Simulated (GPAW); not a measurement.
An input for GPAW 26.7.0 (ZnGeAs2 (I-42d)):

```python
import json
import numpy as np
from gpaw.mpi import world
from ase import Atoms
from gpaw import GPAW, PW, FermiDirac

atoms = Atoms(['Zn', 'Zn', 'Ge', 'Ge', 'As', 'As', 'As', 'As'],
    cell=[[-2.8350000000, 2.8350000000, 5.5750000000],
      [2.8350000000, -2.8350000000, 5.5750000000],
      [2.8350000000, 2.8350000000, -5.5750000000]],
    scaled_positions=[[0.0000000000, 0.0000000000, 0.0000000000],
      [0.7500000000, 0.2500000000, 0.5000000000],
      [0.5000000000, 0.5000000000, 0.0000000000],
      [0.2500000000, 0.7500000000, 0.5000000000],
      [0.3750000000, 0.3890000000, 0.5140000000],
      [0.6110000000, 0.1250000000, 0.9860000000],
      [0.8750000000, 0.8610000000, 0.4860000000],
      [0.1390000000, 0.6250000000, 0.0140000000]],
    pbc=(True, True, True))
calc = GPAW(mode=PW(600),
    xc='LDA',
    kpts={'size': (6, 6, 6), 'gamma': True},
    occupations=FermiDirac(0.001),
    nbands=-10,
    convergence={'density': 1e-6, 'bands': -3},
    maxiter=100,
    txt='gs.txt')
atoms.calc = calc
res = {'energy': atoms.get_potential_energy(), 'forces': atoms.get_forces(), 'stress': atoms.get_stress()}
kpts = calc.get_ibz_k_points()
res['kpts'] = kpts
res['eigenvalues'] = [calc.get_eigenvalues(kpt=k) for k in range(len(kpts))]
res['n_electrons'] = calc.get_number_of_electrons()
calc.write('gs.gpw')

if world.rank == 0:
    with open('result.json', 'w') as f:
        json.dump(res, f, default=lambda x: x.tolist())
```

The database entry behind the starting cell differs from later determinations by our own check (old inner coordinate), so it need not match the best structure at ambient conditions.

```sh
mpirun -n 8 gpaw python run.py
```

**Question.** Estimate wall time and host memory on 8 MPI ranks of AMD EPYC 7R43, shared host.

It took 3.2 min; on shared hardware allow 96 s to 6.4 min. Peak host memory was 1.9 GiB.

[Paths, hosts, dates, memory and timing lines, banners, echoed tables and standing remarks are left out of the program output.]

[Logs are printed without paths, hosts, clocks, repeated set-up lines and the standing remarks that a program may print on its own settings, such as how far it seeks lower states.]

[Runs of the session that timed out or met a known fault of the program may be left out.]

[Hosts, paths, dates, database ids (printed as entryN), source tags and the programs' standing remarks are cut or masked in the printed files.]
